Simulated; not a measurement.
# AlH3 (Fd-3m): the host for defect calculations, part 2 of 2

Aim: the runs on the perfect crystal AlH3 (Fd-3m) that a defect calculation needs first.

Plane-wave PAW DFT, LDA; relaxation of the host's cell and atoms (the session's first sound run).

So far: Set-up; Host cell relaxation. The relaxed cell has a = 8.949 Å (conventional setting).

### 3. Dielectric tensors of the host

The response to a uniform electric field gives the electronic dielectric tensor.

This step: plane-wave PAW DFPT, LDA; dielectric tensors, Born charges and zone-centre modes of the host.

Contents of eps/input.yaml:

```yaml
crystal:
  lattice:
    - [0.0, 4.474564879, 4.474564879]
    - [4.474564879, 0.0, 4.474564879]
    - [4.474564879, 4.474564879, 0.0]
  atoms:
    - { symbol: Al, position: [0.125, 0.625, 0.625] }
    - { symbol: Al, position: [0.625, 0.125, 0.625] }
    - { symbol: Al, position: [0.625, 0.625, 0.125] }
    - { symbol: Al, position: [0.625, 0.625, 0.625] }
    - { symbol: H, position: [0.3025366192, 0.3025366192, 0.6974633808] }
    - { symbol: H, position: [0.6974633808, 0.6974633808, 0.3025366192] }
    - { symbol: H, position: [0.3025366192, 0.6974633808, 0.3025366192] }
    - { symbol: H, position: [0.6974633808, 0.3025366192, 0.6974633808] }
    - { symbol: H, position: [0.6974633808, 0.3025366192, 0.3025366192] }
    - { symbol: H, position: [0.3025366192, 0.6974633808, 0.6974633808] }
    - { symbol: H, position: [0.9474633808, 0.9474633808, 0.5525366192] }
    - { symbol: H, position: [0.5525366192, 0.5525366192, 0.9474633808] }
    - { symbol: H, position: [0.9474633808, 0.5525366192, 0.9474633808] }
    - { symbol: H, position: [0.5525366192, 0.9474633808, 0.5525366192] }
    - { symbol: H, position: [0.5525366192, 0.9474633808, 0.9474633808] }
    - { symbol: H, position: [0.9474633808, 0.5525366192, 0.5525366192] }
basis:
  ecutwfc: 420
hamiltonian:
  xc: lda
kpoints:
  mp_grid: { grid: [5, 5, 5] }
scf:
  occupations: { method: fixed }
  max_iter: 100
phonons:
  method: dfpt
  dielectric: true
  rigid_motions: translations
```

On the command line:

```
$ dft run input.yaml --threads 4 --pin off --max-ram 6594MiB --backend cpu --events-out ev --progress --plain --runs-dir out
```

Numbers of over 12 decimals in the logs are rounded to 6 here.

Log:

```text
[...]
Crystal: 16 atoms, lattice volume = 179.177 Å³
Basis set: ecut = 420 eV, 3479 PW (Γ), exchange–correlation on 96×96×96 points (8 copies of the dense FFT grid, shifted against one another)
Bands: 28, of which v1, the nominal top of the filled ones, is band 12 counted from 1 (11 counted from 0)
Symmetry: 48 space group operations
k-points: 63 of 125 (irreducible under 1 space group operation, time reversal used)
[...]
SCF iter   1: F=—  HF=-2239.001910 eV  |F-HF|=—  |Δ(HF+E_count)|=         —  Δρ=1.19e-2  dr2=1.81e-1  ethr=1.77e-3  ⟨swp⟩=5.0  Hψ=7501  notcnv=0  defer=825
[...]
SCF iter   7: F=-2238.940586 eV  HF=-2238.940586 eV  |F-HF|=1.36e-12  |Δ(HF+E_count)|=  1.14e-11  Δρ=3.15e-8  dr2=1.05e-12  ethr=1.00e-12  ⟨swp⟩=15.0  Hψ=14137  notcnv=0
SCF 1 converged in 7 iterations: F = -2238.940586 eV  dr2 = 1.05e-12
[...]
NSCF: frozen V_eff on 10 k-points
DFPT response loops at Γ: preconditioner auto → none (the input reference at scf.mixing.eps_inf says where Resta's filter doesn't serve); β = 0.50; Broyden in place of MSR1
── the response to a field inside a basis, on 6×6×6 k-points: an SCF that follows is theirs, and a resumed run solves both again ──
Bands: 13, of which v1, the nominal top of the filled ones, is band 12 counted from 1 (11 counted from 0)
k-points: 28 of 216 (irreducible under 12 space group operations)
[...]
Eigensolver: Dense (28 Hₖ)
SCF iter   1: F=—  HF=-2238.930259 eV  |F-HF|=—  |Δ(HF+E_count)|=         —  Δρ=1.95e-4  dr2=1.90e-5  ethr=1.00e-1
[...]
SCF iter   3: F=-2238.930264 eV  HF=-2238.930264 eV  |F-HF|=8.87e-9  |Δ(HF+E_count)|=   1.55e-6  Δρ=4.80e-6  dr2=1.68e-8  ethr=1.67e-8
SCF 1 converged in 3 iterations: F = -2238.930264 eV  dr2 = 1.68e-8
[...]
SCF converged after 7 iterations
Free energy (F): -2238.940586 eV
[...]
Internal energy: -2238.940586 eV  (E = F + TS)
E sigma→0 (E₀):  -2238.940586 eV
Fermi energy:    -0.075266 eV
[...]
--- Band table (eV; the first three rows and the last of 63) ---
[...]
[... further k-points left out ...]
--- Phonons (Γ-DFPT): 3 representative perturbations + reference, on 63 of 125 k-points (Σ response iterations 9) ---
  k mesh reduced under 1 symmetry operation, with k and −k counted as one. Each operation leaves every solved perturbation unchanged. A smaller set is not considered because the run solves the response to a homogeneous field
  ASR residual: 1.827e-5 → 0.000e0 eV/Å²; symmetrization residual: 3.184e-7 eV/Å²
  ASR residual per site (eV/Å²): 4.96e-6 4.96e-6 4.96e-6 4.96e-6 1.83e-5 1.83e-5 1.83e-5 1.83e-5 1.83e-5 1.83e-5 1.83e-5 1.83e-5 1.83e-5 1.83e-5 1.83e-5 1.83e-5
  Γ frequencies (cm⁻¹): 0.00 0.00 0.00 175.30 175.30 175.30 276.35 276.35 305.61 305.61 305.61 410.60 489.38 489.38 489.38 615.79 615.79 615.79 679.14 679.14 679.14 698.08 698.08 698.08 832.49 832.49 937.86 937.86 937.86 988.88 988.88 988.88 1034.10 1034.10 [...]
  ε∞ (high-frequency dielectric tensor):
        3.712750     0.000000     0.000000
        0.000000     3.712750    -0.000000
        0.000000    -0.000000     3.712750
  ε⁰ (static dielectric tensor: ions relaxed, cell fixed):
        7.723032    -0.000000    -0.000000
       -0.000000     7.723032     0.000000
       -0.000000     0.000000     7.723032
  ε⁰ − ε∞ (ionic part):
        4.010283    -0.000000    -0.000000
       -0.000000     4.010283     0.000000
       -0.000000     0.000000     4.010283
  softest optical mode at Γ: 175.30 cm⁻¹; the repairs (sum rule, projections) moved no ω² at Γ by more than (3.07 cm⁻¹)²
  Born effective charges Z* (e; rows j = field, columns β = displacement):
    site 0:
         2.50941   -0.35792   -0.35792
        -0.35792    2.50941    0.35792
        -0.35792    0.35792    2.50941
    site 1:
         2.50941   -0.35792    0.35792
        -0.35792    2.50941   -0.35792
         0.35792   -0.35792    2.50941
    site 2:
         2.50941    0.35792   -0.35792
         0.35792    2.50941   -0.35792
        -0.35792   -0.35792    2.50941
    site 3:
         2.50941    0.35792    0.35792
         0.35792    2.50941    0.35792
         0.35792    0.35792    2.50941
    site 4:
        -0.96950    0.47482   -0.00000
         0.47482   -0.96950   -0.00000
         0.00000    0.00000   -0.57040
    site 5:
        -0.96950   -0.47482   -0.00000
        -0.47482   -0.96950   -0.00000
         0.00000    0.00000   -0.57040
    site 6:
        -0.96950   -0.00000    0.47482
        -0.00000   -0.57040   -0.00000
         0.47482    0.00000   -0.96950
    site 7:
        -0.96950   -0.00000   -0.47482
        -0.00000   -0.57040   -0.00000
        -0.47482    0.00000   -0.96950
    site 8:
        -0.57040   -0.00000   -0.00000
        -0.00000   -0.96950    0.47482
         0.00000    0.47482   -0.96950
    site 9:
        -0.57040   -0.00000   -0.00000
        -0.00000   -0.96950   -0.47482
         0.00000   -0.47482   -0.96950
    site 10:
        -0.96950    0.47482   -0.00000
         0.47482   -0.96950   -0.00000
         0.00000    0.00000   -0.57040
    site 11:
        -0.96950   -0.47482   -0.00000
        -0.47482   -0.96950   -0.00000
         0.00000    0.00000   -0.57040
    site 12:
        -0.96950   -0.00000    0.47482
        -0.00000   -0.57040   -0.00000
         0.47482    0.00000   -0.96950
    site 13:
        -0.96950   -0.00000   -0.47482
        -0.00000   -0.57040   -0.00000
        -0.47482    0.00000   -0.96950
    site 14:
        -0.57040   -0.00000   -0.00000
        -0.00000   -0.96950    0.47482
         0.00000    0.47482   -0.96950
    site 15:
        -0.57040   -0.00000   -0.00000
        -0.00000   -0.96950   -0.47482
         0.00000   -0.47482   -0.96950
  Z* charge neutrality: 3.560e-4 e pre-enforcement
  solved inside a basis spanned on kpoints, on 6×6×6 k-points, its susceptibility summed on 10×10×10: ε∞ is read to err by 1.1e-2, Z* by 8.0e-3 e (field_mesh: kpoints solves on kpoints); Z* is corrected for what the basis lacks
  optical modes at Γ without the LO–TO term, one row a degenerate level:
      ω (cm⁻¹)  modes    IR ((D/Å)²/amu)
        175.30      3             0.0000
        276.35      2             0.0000
        305.61      3            37.3026
        410.60      1             0.0000
        489.38      3             0.0000
        615.79      3             0.0000
        679.14      3             0.0000
        698.08      3           136.6179
        832.49      2             0.0000
        937.86      3           141.7053
        988.88      3             0.0000
       1034.10      2             0.0000
       1062.07      1             0.0000
       1084.38      1             0.0000
       1577.39      3             0.0000
       1683.15      3           481.1300
       1803.31      3             0.0000
       1937.82      3             0.0000
  optical modes at Γ + LO–TO along q̂ = [1.0000, 0.0000, 0.0000]:
      ω (cm⁻¹)  modes    IR ((D/Å)²/amu)
        175.30      3             0.0000
        276.35      2             0.0000
        305.61      2            24.8684
        340.27      1             3.8550
        410.60      1             0.0000
        489.38      3             0.0000
        615.79      3             0.0000
        679.14      3             0.0000
        698.08      2            91.0786
        759.02      1            15.2640
        832.49      2             0.0000
        937.86      2            94.4702
        988.88      3             0.0000
       1017.16      1            44.6104
       1034.10      2             0.0000
       1062.07      1             0.0000
       1084.38      1             0.0000
       1577.39      3             0.0000
       1683.15      2           320.7533
       1803.31      3             0.0000
       1848.85      1           201.8560
       1937.82      3             0.0000
  optical modes at Γ + LO–TO along q̂ = [0.0000, 1.0000, 0.0000]:
      ω (cm⁻¹)  modes    IR ((D/Å)²/amu)
        175.30      3             0.0000
        276.35      2             0.0000
        305.61      2            24.8684
        340.27      1             3.8550
        410.60      1             0.0000
        489.38      3             0.0000
        615.79      3             0.0000
        679.14      3             0.0000
        698.08      2            91.0786
        759.02      1            15.2640
        832.49      2             0.0000
        937.86      2            94.4702
        988.88      3             0.0000
       1017.16      1            44.6104
       1034.10      2             0.0000
       1062.07      1             0.0000
       1084.38      1             0.0000
       1577.39      3             0.0000
       1683.15      2           320.7533
       1803.31      3             0.0000
       1848.85      1           201.8560
       1937.82      3             0.0000
  optical modes at Γ + LO–TO along q̂ = [0.0000, 0.0000, 1.0000]:
      ω (cm⁻¹)  modes    IR ((D/Å)²/amu)
        175.30      3             0.0000
        276.35      2             0.0000
        305.61      2            24.8684
        340.27      1             3.8550
        410.60      1             0.0000
        489.38      3             0.0000
        615.79      3             0.0000
        679.14      3             0.0000
        698.08      2            91.0786
        759.02      1            15.2640
        832.49      2             0.0000
        937.86      2            94.4702
        988.88      3             0.0000
       1017.16      1            44.6104
       1034.10      2             0.0000
       1062.07      1             0.0000
       1084.38      1             0.0000
       1577.39      3             0.0000
       1683.15      2           320.7533
       1803.31      3             0.0000
       1848.85      1           201.8560
       1937.82      3             0.0000
```

The job ended after 39 s (4 threads of Arm Neoverse V2, shared host; peak memory 1.3 GiB; 2.5 min of CPU time).

In the SCF lines HF is the Harris–Foulkes energy and dr2 the Hartree energy of the density residual, in eV; the loop may stop once dr2 is under the threshold and the program's other checks hold. Hψ counts applications of the Hamiltonian.

Electronic dielectric tensor:

```
3.71 0.00 0.00
0.00 3.71 0.00
0.00 0.00 3.71
```

Static dielectric tensor:

```
7.72 0.00 0.00
0.00 7.72 0.00
0.00 0.00 7.72
```

The electronic dielectric tensor is isotropic, 3.71. The static dielectric tensor is isotropic, 7.72.

### 4. Results

```
primitive cell vectors, lengths             : 6.328, 6.328, 6.328 Å
electronic dielectric constant              : 3.71
static dielectric constant                  : 7.72
gap on the k-mesh of the response run (LDA) : 2.99 eV
```

**Reading.** From the first step to the last the energy fell by 0.009 eV, across changes of basis, and the largest move was 0.023 Å (H8 and 11 other atoms alike). The k-mesh can miss the band edges, so this gap is an upper bound at this level. All at zero temperature.

[Logs are printed without paths, hosts, clocks, repeated set-up lines and the standing remarks that a program may print on its own settings, such as how far it seeks lower states.]

[Hosts, paths, dates, database ids (printed as entryN), source tags and the programs' standing remarks are cut or masked in the printed files.]

[Runs of the host that timed out are not shown.]

[For some hosts the program warned that the k-mesh of the response run may be too coarse for force constants and the static dielectric constant; such warnings are not always shown.]
